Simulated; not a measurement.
**CaO (Lime, Fm-3m) under biaxial strain in the (001) plane**

Aim: how do the optical modes of CaO (Lime, Fm-3m) shift and split under this strain?

Main program and level: unnamed code; DFT PBE, scalar-relativistic, plane waves, PAW; PAW set soft_1.

Most raw output is cut from this account.

### 1. Starting point

The structure is cubic, space group Fm-3m (No. 225). The conventional cell has a = 4.813 Å, b = 4.813 Å, c = 4.813 Å, α = 90.00°, β = 90.00°, γ = 90.00°. O has 6 Ca at 2.41 Å nearest. Nearest to Ca lie 6 O at 2.41 Å. Farther neighbours and most contacts between anions are not listed.

Coordinates:

```cif
data_structure
_symmetry_space_group_name_H-M 'P 1'
_symmetry_Int_Tables_number 1
_cell_length_a 3.4033
_cell_length_b 3.4033
_cell_length_c 3.4033
_cell_angle_alpha 60.000
_cell_angle_beta 60.000
_cell_angle_gamma 60.000
_cell_volume 27.87
loop_
_atom_site_label
_atom_site_type_symbol
_atom_site_fract_x
_atom_site_fract_y
_atom_site_fract_z
_atom_site_occupancy
O1 O 0.50000 0.50000 0.50000 1
Ca2 Ca 0.00000 0.00000 0.00000 1
```

### 2. Bringing the structure to rest

Harmonic phonons are second derivatives at a point where the forces vanish, and they are wanted at zero stress, so atoms and cell are relaxed first.

The input, input.yaml:

```yaml
crystal:
  lattice:
    - [0.0, 2.4065, 2.4065]
    - [2.4065, 0.0, 2.4065]
    - [2.4065, 2.4065, 0.0]
  atoms:
    - { symbol: O, position: [0.5, 0.5, 0.5] }
    - { symbol: Ca, position: [0.0, 0.0, 0.0] }
kpoints:
  mp_grid: { grid: [8, 8, 8] }
hamiltonian:
  xc: pbe
  pseudopotentials: { kind: paw, paw: { folder: soft_1 } }
scf:
  occupations: { method: gaussian, width: 0.02 }
output:
  forces: true
  stress: true
  eigenvalues: true
  write_density: true
  write_potential: true
  elf: true
  volumetric_format: npy
relax:
  adjacent_minimum: "off"
  f_tol: 0.005
  max_steps: 80
  cell: { stress_tol: 0.05 }
```

Run with:

```
dft run input.yaml --threads 4 --pin off --max-ram 10240MiB --backend cpu --events-out ev --progress --plain --runs-dir out
```

Wall time 1.3 s (4 threads of Arm Neoverse V1, shared host); peak memory 0.28 GiB.

Step by step:

```
step  energy less that of the first step (eV)  largest force component (eV/Å)  pressure (GPa)  volume (Å³)
   1                                   0.0000                          0.0000            1.19        27.87
   2                                  -0.0006                          0.0000           -0.22        28.23
   3                                  -0.0007                          0.0000            0.00        28.17
  4*                                  -0.0011                          0.0000            0.03        28.17
```

Relaxation steps marked * repeat the geometry before them on a plane-wave basis chosen anew for their cell, so energy and pressure can jump there.

Forces are held to the 48 operations that the run works with; a distortion that breaks them can't arise in this run.

```
conventional cell, symmetrised  before  after  change
                         a (Å)   4.813  4.830  +0.4 %
                         b (Å)   4.813  4.830  +0.4 %
                         c (Å)   4.813  4.830  +0.4 %
              volume (Å³/atom)   13.94  14.09  +1.1 %
```

Final coordinates:

```xyz
2
Lattice="0.0000 2.4151 2.4151 2.4151 0.0000 2.4151 2.4151 2.4151 0.0000" Properties=species:S:1:pos:R:3 pbc="T T T"
O     2.4151    2.4151    2.4151
Ca    0.0000    0.0000    0.0000
```

This step gave:

| Quantity | Value |
| --- | --- |
| pressure | 0.02937 GPa |
| gap on the k-mesh | 3.658 eV |
| volume per atom | 14.09 Å³ |

Valence density in the ac plane of the conventional cell at fractional y = 0.000, with atoms of O and Ca within 0.2 Å of it. It is the smooth field of the valence electrons, not physical close to the nuclei.

Ten even steps from '0' (0.1 e/Å³) to '9' (7.5 e/Å³), each cell a mean:
```
74100267300026
32000022100012
00000000000000
00000000000000
10000011000000
42000245300013
94100378510027
73000267410026
21000123200002
00000000000000
00000000000000
10000001000001
53000134200024
85100279410037
```
Columns run along a (4.8 Å), rows up along c (4.8 Å), edges of the conventional cell, whose origin can differ from the input's. Atoms in or near the plane, at fractional coordinates: O at (0.50, 0.00), O at (0.00, 0.50), Ca at (0.00, 0.00), Ca at (0.50, 0.50).

ELF in the ac plane of the conventional cell at fractional y = 0.000, with atoms of O and Ca within 0.2 Å of it. It is the smooth field of the valence electrons, not physical close to the nuclei.

Ten even steps from '0' (0.05) to '9' (0.84), each cell a mean:
```
99715977982399
98304899961169
42002455530013
22100011100012
87510377510368
89722899951599
58824999971597
79823999971597
99611699830489
55300134200245
11000122210001
75103688751037
99515998972289
99715975882499
```
Columns run along a (4.8 Å), rows up along c (4.8 Å), edges of the conventional cell, whose origin can differ from the input's. Atoms in or near the plane, at fractional coordinates: O at (0.50, 0.00), O at (0.00, 0.50), Ca at (0.00, 0.00), Ca at (0.50, 0.50).

Electrostatic potential energy in the ac plane of the conventional cell at fractional y = 0.000, with atoms of O and Ca within 0.2 Å of it. With pseudopotentials it is smooth inside the atoms' cores, unlike the true potential.

Ten even steps from '_' (-56 eV) to '@' (11 eV), each cell a mean:
```
__::**@@@@##==--++@@@@%%==__
--++%%@@@@@@##**%%@@@@%%##==
%%%%@@@@@@@@@@@@@@@@@@@@%%%%
@@@@@@@@@@@@@@@@@@@@@@@@@@@@
%%@@@@@@@@%%****##%%@@@@@@@@
==##@@@@%%++::..==##@@@@%%++
::==%%@@%%--____..**@@@@**--
--++@@@@%%==____::**@@@@##==
**%%@@@@%%##==--++%%@@@@@@##
@@@@@@@@@@%%%%%%%%@@@@@@@@@@
@@@@@@@@@@@@@@@@@@@@@@@@@@@@
**##%%@@@@@@@@%%@@@@@@@@%%**
..==##@@@@%%++==##@@@@%%++::
__..**@@@@**--::==%%@@%%--__
```
Columns run along a (4.8 Å; values clipped at the 3rd and 97th percentile), rows up along c (4.8 Å), edges of the conventional cell, whose origin can differ from the input's. Atoms in or near the plane, at fractional coordinates: O at (0.50, 0.00), O at (0.00, 0.50), Ca at (0.00, 0.00), Ca at (0.50, 0.50).

In this step the volume went from 13.94 to 14.09 Å³/atom.

### 3. Tight relaxation

Phonons need small forces and stress, so the relaxation is finished with tight tolerances on 8×8×8 k points.

input.yaml, the sections that differ from step 2:

```yaml
crystal:
  lattice:
    - [0.0, 2.4151388994, 2.4151388994]
    - [2.4151388994, 0.0, 2.4151388994]
    - [2.4151388994, 2.4151388994, 0.0]
  atoms:
    - { symbol: O, position: [0.5, 0.5, 0.5] }
    - { symbol: Ca, position: [0.0, 0.0, 0.0] }
scf:
  occupations: { method: fixed }
output:
  forces: true
  stress: true
  eigenvalues: true
relax:
  adjacent_minimum: "off"
  f_tol: 0.001
  max_steps: 60
  cell: { stress_tol: 0.01 }
# kpoints, hamiltonian: as in step 2
```

It took 0.92 s on 4 threads; peak memory 0.27 GiB.

Little changed from the start: no atom moved by 0.005 Å and no cell edge by 0.1 %.

This step gave:

```
pressure : -0.005299 GPa
```

The forces vanish by symmetry and the pressure is -0.005 GPa, within the tolerances set. The cell now holds 14.09 Å³/atom.

### 4. Modes at rest

The modes at rest are the reference of the series, and the response to a field gives the dielectric tensor and the Born charges.

input.yaml, the sections that differ from step 3:

```yaml
crystal:
  lattice:
    - [0.0, 2.4154025262, 2.4154025262]
    - [2.4154025262, 0.0, 2.4154025262]
    - [2.4154025262, 2.4154025262, 0.0]
  atoms:
    - { symbol: O, position: [0.5, 0.5, 0.5] }
    - { symbol: Ca, position: [0.0, 0.0, 0.0] }
output:
  eigenvalues: true
phonons:
  method: dfpt
  dielectric: true
  rigid_motions: translations
# kpoints, hamiltonian, scf: as in step 3
# relax: removed
```

Run time: 6.7 s. Hardware: 4 threads; peak memory 0.38 GiB.

Numbers from this step:

- sum-rule residual before enforcement: 4.78e-4 eV/Å²
- miss of the charge sum rule: 8.57e-4 e
- estimated error of the dielectric tensor: 0.008904
- estimated error of the Born charges: 0.01104 e
- point group: m-3m
- highest optical mode at the zone centre (no LO-TO term): 255.1 cm⁻¹
- lowest optical zone-centre mode: 255.1 cm⁻¹
- mean high-frequency dielectric constant: 3.787
- largest Born charge (third of the trace): -2.352 e
- mean static dielectric constant: 16.76
- top of the zone-centre spectrum with the field: 536.7 cm⁻¹

Without the LO-TO term. Patterns of degenerate modes are one choice out of their space. The modes at Γ (shares of kinetic energy by element, %):

```
mode  frequency (cm⁻¹)  symmetry  O %  Ca %
   1               0.0  acoustic   29    71
   2               0.0  acoustic   29    71
   3               0.0  acoustic   29    71
   4             255.1       T1u   71    29
   5             255.1       T1u   71    29
   6             255.1       T1u   71    29
```

Displacements in mode 6 (255.1 cm⁻¹), the largest set to 1:
```
O1   0.00  0.00  1.00
Ca2  0.00  0.00 -0.40
```

Optical modes at the zone centre, without and with the macroscopic field of the longitudinal modes; each column is sorted by frequency, so a row need not hold one and the same mode. Modes with and without the field, by row:

```
rank among optical modes  no field (cm⁻¹)  q along (1, 0, 0) (cm⁻¹)
                       1            255.1                     255.1
                       2            255.1                     255.1
                       3            255.1                     536.7
```

Born charge (rows field, columns displacement) (e), principal values of the symmetric part by kind of site:

```
atom  atoms with these values    low  middle   high   mean
  O1                        1  -2.35   -2.35  -2.35  -2.35
 Ca2                        1   2.35    2.35   2.35   2.35
```

In full for Ca2:

```
2.35 0.00 0.00
0.00 2.35 0.00
0.00 0.00 2.35
```

High-frequency dielectric tensor:

```
3.79 0.00 0.00
0.00 3.79 0.00
0.00 0.00 3.79
```

Static dielectric tensor (ions relaxed, fixed cell):

```
16.76  0.00  0.00
 0.00 16.76  0.00
 0.00  0.00 16.76
```

Transverse modes. Infrared lines, with heights relative to the strongest:

```
position (cm⁻¹)  label  relative intensity
            255    T1u                 100
```

Before it was imposed, the acoustic sum rule was missed by 4.8e-4 eV/Å² and the charge sum rule by 8.6e-4 e. Small misses are needed for a sound result but don't prove that mesh and cutoff are converged. The lowest optical mode is real, 255 cm⁻¹.

### 5. A member of the series: biaxial strain of +4 % in the (001) plane

The cell takes a biaxial strain of +4 % in the (001) plane. The strained lengths are held, while the rest of the cell and the atoms relax.

input.yaml, the sections that differ from step 4:

```yaml
crystal:
  lattice:
    - [0.0, 2.5120186273, 2.3769551113]
    - [2.5120186273, 0.0, 2.3769551113]
    - [2.5120186273, 2.5120186273, 0.0]
  atoms:
    - { symbol: O, position: [0.5, 0.5, 0.5] }
    - { symbol: Ca, position: [0.0, 0.0, 0.0] }
  conventional_axes: [[-1, 1, 1], [1, -1, 1], [1, 1, -1]]
output:
  forces: true
  stress: true
  eigenvalues: true
relax:
  adjacent_minimum: "off"
  f_tol: 0.001
  max_steps: 60
  cell: { stress_tol: 0.01, fix: [a, b, gamma] }
# kpoints, hamiltonian, scf: as in step 4
# phonons: removed
```

It took 2.6 s on 4 threads; peak memory 0.29 GiB.

The steps of the relaxation:

```
step  energy less that of the first step (eV)  largest force component (eV/Å)  pressure (GPa)  volume (Å³)
   1                                   0.0000                          0.0000           -5.13        30.00
   2                                  -0.0006                          0.0000           -4.72        29.89
   3                                  -0.0007                          0.0000           -4.61        29.86
  4*                                  -0.0005                          0.0000           -4.62        29.86
   5                                  -0.0005                          0.0000           -4.61        29.85
  6*                                  -0.0005                          0.0000           -4.61        29.85
```

Relaxation steps marked * repeat the geometry before them on a plane-wave basis chosen anew for their cell, so energy and pressure can jump there.

Forces are held to the 16 operations that the run works with; a distortion that breaks them can't arise in this run.

```
conventional cell, symmetrised  before  after  change
                         a (Å)   3.553  3.553  +0.0 %
                         b (Å)   3.553  3.553  +0.0 %
                         c (Å)   4.754  4.731  -0.5 %
              volume (Å³/atom)   15.00  14.93  -0.5 %
```

Final coordinates:

```xyz
2
Lattice="0.0000 2.5120 2.3654 2.5120 0.0000 2.3654 2.5120 2.5120 0.0000" Properties=species:S:1:pos:R:3 pbc="T T T"
O     2.5120    2.5120    2.3654
Ca    0.0000    0.0000    0.0000
```

This step gave:

| Property | Result |
| --- | --- |
| pressure | -4.609 GPa |
| gap on the k-mesh | 3.465 eV |
| volume per atom | 14.93 Å³ |

The forces vanish by symmetry.

### 6. Zone-centre modes of the member: biaxial strain of +4 % in the (001) plane

The zone-centre modes follow for biaxial strain of +4 % in the (001) plane, with the response to a field.

input.yaml, the sections that differ from step 5:

```yaml
crystal:
  lattice:
    - [0.0, 2.5120186273, 2.3654311823]
    - [2.5120186273, 0.0, 2.3654311823]
    - [2.5120186273, 2.5120186273, 0.0]
  atoms:
    - { symbol: O, position: [0.5, 0.5, 0.5] }
    - { symbol: Ca, position: [0.0, 0.0, 0.0] }
output:
  eigenvalues: true
phonons:
  method: dfpt
  dielectric: true
  rigid_motions: translations
# kpoints, hamiltonian, scf: as in step 5
# relax: removed
```

It took 17 s on 4 threads; peak memory 0.52 GiB.

Numbers from this step:

| Quantity | Value |
| --- | --- |
| sum-rule residual before enforcement | 2.99e-4 eV/Å² |
| miss of the charge sum rule | 0.001025 e |
| estimated error of the dielectric tensor | 0.008980 |
| estimated error of the Born charges | 0.01121 e |
| point group | 4/mmm |
| highest optical mode at the zone centre (no LO-TO term) | 309.1 cm⁻¹ |
| lowest optical zone-centre mode | 158.8 cm⁻¹ |
| mean high-frequency dielectric constant | 3.773 |
| largest Born charge (third of the trace) | -2.340 e |
| mean static dielectric constant | 26.64 |
| top of the zone-centre spectrum with the field | 569.2 cm⁻¹ |

Without the LO-TO term. Patterns of degenerate modes are one choice out of their space. The modes at Γ (shares of kinetic energy by element, %):

```
mode  frequency (cm⁻¹)  symmetry  O %  Ca %
   1               0.0  acoustic   29    71
   2               0.0  acoustic   29    71
   3               0.0  acoustic   29    71
   4             158.8        Eu   71    29
   5             158.8        Eu   71    29
   6             309.1       A2u   71    29
```

Displacements in mode 5 (158.8 cm⁻¹), the largest set to 1:
```
O1   0.00  1.00  0.00
Ca2  0.00 -0.40  0.00
```

Displacements in mode 6 (309.1 cm⁻¹), the largest set to 1:
```
O1   0.00  0.00  1.00
Ca2  0.00  0.00 -0.40
```

Transverse modes. Infrared lines, with heights relative to the strongest:

```
position (cm⁻¹)  label  relative intensity
            159     Eu                 100
            309    A2u                  58
```

Without the LO-TO term the lowest optical mode is real, 159 cm⁻¹, and the highest lies at 309.1 cm⁻¹.

### 7. A member of the series: biaxial strain of -4 % in the (001) plane

The cell takes a biaxial strain of -4 % in the (001) plane. The strained lengths are held, while the rest of the cell and the atoms relax.

input.yaml, the sections that differ from step 6:

```yaml
crystal:
  lattice:
    - [0.0, 2.318786425, 2.4599852191]
    - [2.318786425, 0.0, 2.4599852191]
    - [2.318786425, 2.318786425, 0.0]
  atoms:
    - { symbol: O, position: [0.5, 0.5, 0.5] }
    - { symbol: Ca, position: [0.0, 0.0, 0.0] }
  conventional_axes: [[-1, 1, 1], [1, -1, 1], [1, 1, -1]]
output:
  forces: true
  stress: true
  eigenvalues: true
relax:
  adjacent_minimum: "off"
  f_tol: 0.001
  max_steps: 60
  cell: { stress_tol: 0.01, fix: [a, b, gamma] }
# kpoints, hamiltonian, scf: as in step 6
# phonons: removed
```

The job ended after 2.9 s (4 threads; peak memory 0.29 GiB; 9.8 s of CPU time).

The steps of the relaxation:

```
step  energy less that of the first step (eV)  largest force component (eV/Å)  pressure (GPa)  volume (Å³)
   1                                   0.0000                          0.0000            8.61        26.45
   2                                  -0.0004                          0.0000            8.08        26.58
   3                                  -0.0004                          0.0000            7.92        26.62
   4                                  -0.0004                          0.0000            7.91        26.62
  5*                                  -0.0006                          0.0000            7.94        26.62
   6                                  -0.0006                          0.0000            7.91        26.63
  7*                                  -0.0006                          0.0000            7.91        26.63
```

Relaxation steps marked * repeat the geometry before them on a plane-wave basis chosen anew for their cell, so energy and pressure can jump there.

Forces are held to the 16 operations that the run works with; a distortion that breaks them can't arise in this run.

```
conventional cell, symmetrised  before  after  change
                         a (Å)   3.279  3.279  -0.0 %
                         b (Å)   3.279  3.279  -0.0 %
                         c (Å)   4.920  4.953  +0.7 %
              volume (Å³/atom)   13.23  13.32  +0.7 %
```

Final coordinates:

```xyz
2
Lattice="0.0000 2.3188 2.4764 2.3188 0.0000 2.4764 2.3188 2.3188 0.0000" Properties=species:S:1:pos:R:3 pbc="T T T"
O     2.3188    2.3188    2.4764
Ca    0.0000    0.0000    0.0000
```

Numbers from this step:

| Property | Result |
| --- | --- |
| pressure | 7.911 GPa |
| gap on the k-mesh | 3.539 eV |
| volume per atom | 13.32 Å³ |

The forces vanish by symmetry.

### 8. Zone-centre modes of the member: biaxial strain of -4 % in the (001) plane

The zone-centre modes follow for biaxial strain of -4 % in the (001) plane, with the response to a field.

input.yaml, the sections that differ from step 7:

```yaml
crystal:
  lattice:
    - [0.0, 2.318786425, 2.4764385133]
    - [2.318786425, 0.0, 2.4764385133]
    - [2.318786425, 2.318786425, 0.0]
  atoms:
    - { symbol: O, position: [0.5, 0.5, 0.5] }
    - { symbol: Ca, position: [0.0, 0.0, 0.0] }
output:
  eigenvalues: true
phonons:
  method: dfpt
  dielectric: true
  rigid_motions: translations
# kpoints, hamiltonian, scf: as in step 7
# relax: removed
```

Wall time 9.1 s (4 threads); peak memory 0.45 GiB; 34 s of CPU time.

Numbers from this step:

| Quantity | Value |
| --- | --- |
| sum-rule residual before enforcement | 7.28e-5 eV/Å² |
| miss of the charge sum rule | 3.42e-6 e |
| highest optical mode at the zone centre (no LO-TO term) | 351.7 cm⁻¹ |
| lowest optical zone-centre mode | 165.2 cm⁻¹ |
| mean high-frequency dielectric constant | 3.806 |
| largest Born charge (third of the trace) | -2.374 e |
| mean static dielectric constant | 18.94 |
| top of the zone-centre spectrum with the field | 611.9 cm⁻¹ |

(Continued in part 2 of 2.)

[Logs are printed without paths, hosts, clocks, repeated set-up lines and the standing remarks that a program may print on its own settings, such as how far it seeks lower states.]

[Hosts, paths, dates, database ids (printed as entryN), source tags and the programs' standing remarks are cut or masked in the printed files.]
